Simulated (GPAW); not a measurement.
## Energy-loss spectra of SrVO3 at finite momentum

Wanted: the plasmon energy of SrVO3 and how it moves with q.

Program: GPAW 26.7.0. Level of theory: DFT, PBE, plane-wave PAW (GPAW data sets), scalar-relativistic, RPA, finite momentum transfer. Results are calculated unless marked as measured.

### Step 1. The starting structure

Symmetry: Pm-3m, No. 221, cubic system. Conventional cell: a = 3.841 Å, b = 3.841 Å, c = 3.841 Å, α = 90.00°, β = 90.00°, γ = 90.00°. Nearest to Sr lie 12 O at 2.72 Å. Nearest to V lie 6 O at 1.92 Å. Nearest to O lie 2 V at 1.92 Å and 4 Sr at 2.72 Å. Farther neighbours and most contacts between anions are not listed.

As a file:

```
Sr V O
1.0
     3.84090    0.00000    0.00000
     0.00000    3.84090    0.00000
     0.00000    0.00000    3.84090
Sr V O
1 1 3
Direct
  0.50000 0.50000 0.50000
  0.00000 0.00000 0.00000
  0.00000 0.00000 0.50000
  0.00000 0.50000 0.00000
  0.50000 0.00000 0.00000
```

### Step 2. Ground state

First the ground state: is it a metal or has it a gap?

This step: DFT, PBE, plane-wave PAW (GPAW data sets), scalar-relativistic, ground state (GPAW 26.7.0).

gs.py reads:

```python
from ase import Atoms
from ase.dft.bandgap import bandgap
from gpaw import GPAW, PW, FermiDirac

atoms = Atoms(['Sr', 'V', 'O', 'O', 'O'],
              cell=[[3.840900000000, 0.000000000000, 0.000000000000],
                    [0.000000000000, 3.840900000000, 0.000000000000],
                    [0.000000000000, 0.000000000000, 3.840900000000]],
              scaled_positions=[[0.500000000000, 0.500000000000, 0.500000000000],
                                [0.000000000000, 0.000000000000, 0.000000000000],
                                [0.000000000000, 0.000000000000, 0.500000000000],
                                [0.000000000000, 0.500000000000, 0.000000000000],
                                [0.500000000000, 0.000000000000, 0.000000000000]],
              pbc=[True, True, True])
atoms.set_initial_magnetic_moments([0.0, 2.0, 0.0, 0.0, 0.0])
atoms.calc = GPAW(mode=PW(450), xc='PBE', kpts={'size': (6, 6, 6), 'gamma': True},
                  occupations=FermiDirac(0.05), maxiter=150, txt='gs.txt')
print('energy (eV)', atoms.get_potential_energy())
print('Fermi level (eV)', atoms.calc.get_fermi_level())
print('valence electrons', atoms.calc.get_number_of_electrons())
print('gap (eV)', bandgap(atoms.calc, output=None)[0])
print('direct gap (eV)', bandgap(atoms.calc, direct=True, output=None)[0])
print('moments', atoms.get_magnetic_moments().round(3).tolist())
atoms.calc.write('gs.gpw')
```

Started as:

```sh
$ OMP_NUM_THREADS=1 python gs.py
```

Numbers of over 12 decimals in the logs are rounded to 6 here.

The log of the run:

```text
__  _  _
 | _ |_)|_||  |
 |__||  | ||/\| - 26.7.0

Versions:
  Python: 3.12.14
  ASE:    3.29.0
  Numpy:  2.5.5
  Scipy:  1.18.1
  Libxc:  7.0.0

Input parameters:
  mode=PW(ecut=450.000000),
  kpts=MonkhorstPack(size=(6, 6, 6), gamma=True),
  maxiter=150,
  occupations=Occupations(name='fermi-dirac', width=0.05, fixmagmom=False),
  xc=XC(name='PBE')

Diagonalizing LCAO Hamiltonian
Converting LCAO to pw mode
[...]
|         16 |         5.470 |     1.000 |         5.468 |     1.000 |
[...]
|         28 |        15.295 |     0.000 |        15.342 |     0.000 |
|         29 |        15.295 |     0.000 |        15.342 |     0.000 |

No gap
No difference between direct/indirect transitions

--- standard output ---
energy (eV) -36.640233
Fermi level (eV) 8.688052
valence electrons 41.0
gap (eV) 0.0
direct gap (eV) 0.0
moments [0.001, 0.449, -0.004, -0.004, -0.004]
[key lines of the parts left out:]
Converged in 13 steps
Free energy:     -36.646862
dipole moment: (-31.148370, -31.148370, -31.148370)  # |e|*Ang
```

Wall time 28 s (1 thread of Arm Neoverse V2, shared host); peak memory 0.17 GiB.

This step gave:

* energy: -36.64 eV
* Fermi energy: 8.688 eV
* electrons: 41
* site moments: 0.001, 0.449, -0.004, -0.004, -0.004 μB

There are states at the Fermi level within the smearing, so the occupations stay smeared.

### Step 3. Bands for the response

At the fixed density, many empty bands are solved on the mesh of the response, since the spectrum sums over them.

This step: DFT, PBE, plane-wave PAW (GPAW data sets), scalar-relativistic, bands at fixed density (GPAW 26.7.0).

nscf.py reads:

```python
from ase.dft.bandgap import bandgap
from gpaw import GPAW, FermiDirac

calc = GPAW('gs.gpw').fixed_density(kpts={'size': (10, 10, 10), 'gamma': True}, nbands=48, convergence={'bands': 42},
                                    occupations=FermiDirac(0.05), txt='nscf.txt')
print('gap (eV)', bandgap(calc, output=None)[0])
print('direct gap (eV)', bandgap(calc, direct=True, output=None)[0])
print('top band over the Fermi level (eV)', min(calc.get_eigenvalues(kpt=k)[41] for k in range(len(calc.get_ibz_k_points()))) - calc.get_fermi_level())
calc.write('full.gpw', mode='all')
```

Started as:

```sh
$ OMP_NUM_THREADS=1 python nscf.py
```

The log of the run:

```text
Diagonalizing LCAO Hamiltonian
Converting LCAO to pw mode
convergence criteria:
- Maximum integral of absolute [eigenst]ate change: 4e-08 eV^2 / valence electron
maximum number of iterations: 150

SCF iterations
|iter     |      energy | eigst |  dens |  magmom |
|iter:   1||             | +2.92 |       |  +0.4778|
|iter:   2||             | +1.81 |       |  +0.4778|
|iter:   3||             | +0.83 |       |  +0.4778|
[...]
|iter:  10||             | -6.38 |       |  +0.4778|
|iter:  11||             | -7.23 |       |  +0.4778|
|iter:  12||             | -7.82c|       |  +0.4778|
SCF steps: 12
  __  _  _
 | _ |_)|_||  |
 |__||  | ||/\| - 26.7.0

Versions:
  Python: 3.12.14
  ASE:    3.29.0
  Numpy:  2.5.5
  Scipy:  1.18.1
  Libxc:  7.0.0

Input parameters:
  mode=PW(ecut=450.000000),
  convergence={'bands': 42},
  gpts=array([20, 20, 20]),
  kpts=MonkhorstPack(size=(10, 10, 10), gamma=True),
  maxiter=150,
  nbands=48,
  occupations=Occupations(name='fermi-dirac', width=0.05, fixmagmom=False),
  parallel={},
  xc=XC(name='PBE')

--- standard output ---
gap (eV) 0.0
direct gap (eV) 0.0
top band over the Fermi level (eV) 20.583697
```

Elapsed: 91 s, on 1 thread; peak memory 0.29 GiB.

### Step 4. Loss at finite momentum

The inverse dielectric function at finite momentum is what electrons and inelastic X-rays measure.

This step: DFT, PBE, plane-wave PAW (GPAW data sets), scalar-relativistic, RPA, finite momentum transfer (GPAW 26.7.0).

eels.py reads:

```python
import numpy as np
from gpaw.response.df import DielectricFunction

df = DielectricFunction('full.gpw', frequencies={'type': 'nonlinear', 'domega0': 0.03, 'omega2': 8},
                        ecut=80,
                        eta=0.1,
                        nbands=42,
                        txt='df.txt')
for i, q_c in enumerate([[0.1000000000, 0.0000000000, 0.0000000000], [0.2000000000, 0.0000000000, 0.0000000000], [0.5000000000, 0.0000000000, 0.0000000000]]):
    df.get_eels_spectrum(xc='RPA', q_c=np.array(q_c), filename=f'eels_{i}.csv')
```

Started as:

```sh
$ OMP_NUM_THREADS=1 python eels.py
```

The log of the run:

```text
Using integrator: PointIntegrator
NonLinearFrequencyDescriptor(from 0.000 to 89.005 eV, 530 points)
Nonperiodic BCs:  [False False False]
Using integrator: PointIntegrator
NonLinearFrequencyDescriptor(from 0.000 to 89.005 eV, 530 points)
Nonperiodic BCs:  [False False False]
Using integrator: PointIntegrator

Calculating chi0 body with:
    Ground state adapter containing:
    Number of spins: 2
    Number of kpoints: 1000
    Number of irreducible kpoints: 56
    Number of completely occupied states: 20
    Number of partially occupied states: 23

    Linear response parametrization:
    q_c: [0.1, 0.0, 0.0]
    Number of frequency points: 530
    Planewave cutoff: 80.0
    Number of bands: 42
    Number of planewaves: 85
    Broadening (eta): 0.1

Integrating chi0 body.

Symmetries of q_c:
    Direct symmetries (Uq -> q): 8
    Indirect symmetries (TUq -> q): 0
In total 8 allowed symmetries.

210 groups of equivalent kpoints. 79.0% reduction.

Integral kind: spectral function
```

Run time: 67 s. Hardware: 1 thread; peak memory 0.48 GiB.

Numbers from this step:

```
centre of weight of the strongest loss peak in the window : 13.77 eV
```

The loss function −Im 1/ε(q,E) has structure finer than the step of the table below, so its rows give means over 1 eV, whole bins alone (the curve runs from 0 to 20.6 eV). Peaks (eV: height): q = 0.16 Å⁻¹ 1.7: 0.920, 14.0: 1.10, 15.6: 0.612; q = 0.33 Å⁻¹ 1.8: 0.737, 5.5: 0.232, 14.0: 1.03, 15.5: 0.552; q = 0.82 Å⁻¹ 2.2: 0.169, 4.0: 0.182, 13.3: 0.774, 16.3: 0.439.

The momentum lies along (1.00, 0.00, 0.00); shown as far as the bands summed reach, 21 eV; sum at mesh points, not converged in k. Loss function −Im 1/ε(q,E) against energy loss; means over each step:

```csv
energy loss (eV),q = 0.16 Å⁻¹,q = 0.33 Å⁻¹,q = 0.82 Å⁻¹
1,0.0414,0.0222,0.0115
2,0.262,0.212,0.0582
3,0.0485,0.0595,0.0568
4,0.136,0.162,0.154
5,0.228,0.203,0.118
6,0.180,0.149,0.112
7,0.179,0.122,0.0776
8,0.224,0.179,0.0809
9,0.249,0.223,0.0992
10,0.319,0.302,0.167
11,0.467,0.444,0.307
12,0.422,0.422,0.378
13,0.703,0.663,0.528
14,0.950,0.927,0.667
15,0.474,0.499,0.466
16,0.587,0.530,0.391
17,0.502,0.481,0.332
18,0.378,0.396,0.366
19,0.428,0.407,0.350
20,0.371,0.396,0.333
```

### Step 5. What came out

```yaml
centre_of_weight_of_the_strongest_loss_peak_in_the_window: 13.8 eV
```

In words: At q = 0.16 Å⁻¹ the loss function has distinct maxima near 1.7 eV, 10.9 eV, 14.0 eV and 15.7 eV. Loss at finite momentum: the centre of weight of the main loss peak, taken over the points above half height, moves from 13.8 eV at q = 0.16 Å⁻¹ to 13.9 eV at 0.82 Å⁻¹. Heights and fine structure depend on the k-mesh and the broadening typed. The window ends at 21 eV, and stronger loss can lie above it. 

[Machine, clock and banner lines and Python warnings are left out of the logs.]

[Logs are printed without paths, hosts, clocks, repeated set-up lines and the standing remarks that a program may print on its own settings, such as how far it seeks lower states.]

[Hosts, paths, dates, database ids (printed as entryN), source tags and the programs' standing remarks are cut or masked in the printed files.]
